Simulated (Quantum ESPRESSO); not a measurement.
Computed results, one entry a study.

### TiC (Fm-3m): zone-centre phonons

It takes space group Fm-3m (No. 225, cubic). Conventional cell: a = 4.295 Å, b = 4.295 Å, c = 4.295 Å, α = 90.00°, β = 90.00°, γ = 90.00°. Nearest to Ti lie 6 C at 2.15 Å. Nearest to C lie 6 Ti at 2.15 Å. Farther neighbours are not listed.

```xyz
2
Lattice="-2.1473 0.0000 2.1473 0.0000 2.1473 2.1473 -2.1473 2.1473 0.0000" Properties=species:S:1:pos:R:3 pbc="T T T"
Ti    0.0000    0.0000    0.0000
C    -2.1473    2.1473    2.1473
```

| Property | Result |
| --- | --- |
| method | DFT PBEsol, scalar-relativistic, plane waves, PseudoDojo norm-conserving pseudopotentials |
| program | Quantum ESPRESSO 7.5 |
| settings of one run | cutoff 92 Ry, 16×16×16 k-mesh, Marzari-Vanderbilt occupations, smearing width 0.02 Ry, response threshold 1.00e-18, q point (0, 0, 0) |
| notes | The database entry behind the starting cell differs from later determinations by our own check (0.1 to 0.3 % short, probably kX units). In a metal the frequencies hang on the k mesh and the smearing, most of all near Kohn anomalies. |
| space group after relaxation | Fm-3m |
| volume per atom | 9.90 Å³ |
| highest optical zone-centre mode (no LO-TO term) | 540.4 cm⁻¹ |
| imaginary optical modes at the zone centre (no q mesh in this session) | none |

At the PBEsol level the optical modes of TiC (Fm-3m) at the zone centre lie at 540 cm⁻¹. These are harmonic frequencies at zero temperature: anharmonic shifts and linewidths and thermal expansion are left out.

Measured cost of this study's runs, whether or not they are used above (PBEsol, TiC, 2 atoms), on shared hosts:

| program | run | k-mesh | cutoff | hardware | runs | wall time |
| --- | --- | --- | --- | --- | --- | --- |
| Quantum ESPRESSO's pw.x | SCF | 8×8×8 | 92 Ry | 8 MPI ranks of Arm Neoverse V1 | 1 | 3.2 s |
| Quantum ESPRESSO's pw.x | cell relaxation | 14×14×14 | 110 Ry | 8 MPI ranks of Arm Neoverse V1 | 1 | 52 s |
| Quantum ESPRESSO's pw.x | SCF | 16×16×16 | 92 Ry | 8 MPI ranks of Arm Neoverse V1 | 2 | 17 to 85 s each |
| Quantum ESPRESSO's ph.x | phonons by linear response | 16×16×16 | 92 Ry | 8 MPI ranks of Arm Neoverse V1 | 1 | 2.1 min |
| Quantum ESPRESSO's dynmat.x | zone-centre modes, IR and Raman | 16×16×16 | 92 Ry | 1 thread of Arm Neoverse V1 | 1 | 0.47 s |

Each time is that of one step. Some steps read the files of earlier runs, which need not all be listed here.

[Host names and launcher messages were left out of these logs when they were recorded.]

[Logs are printed without paths, hosts, clocks, repeated set-up lines and the standing remarks that a program may print on its own settings, such as how far it seeks lower states.]

[Hosts, paths, dates, database ids (printed as entryN), source tags and the programs' standing remarks are cut or masked in the printed files.]
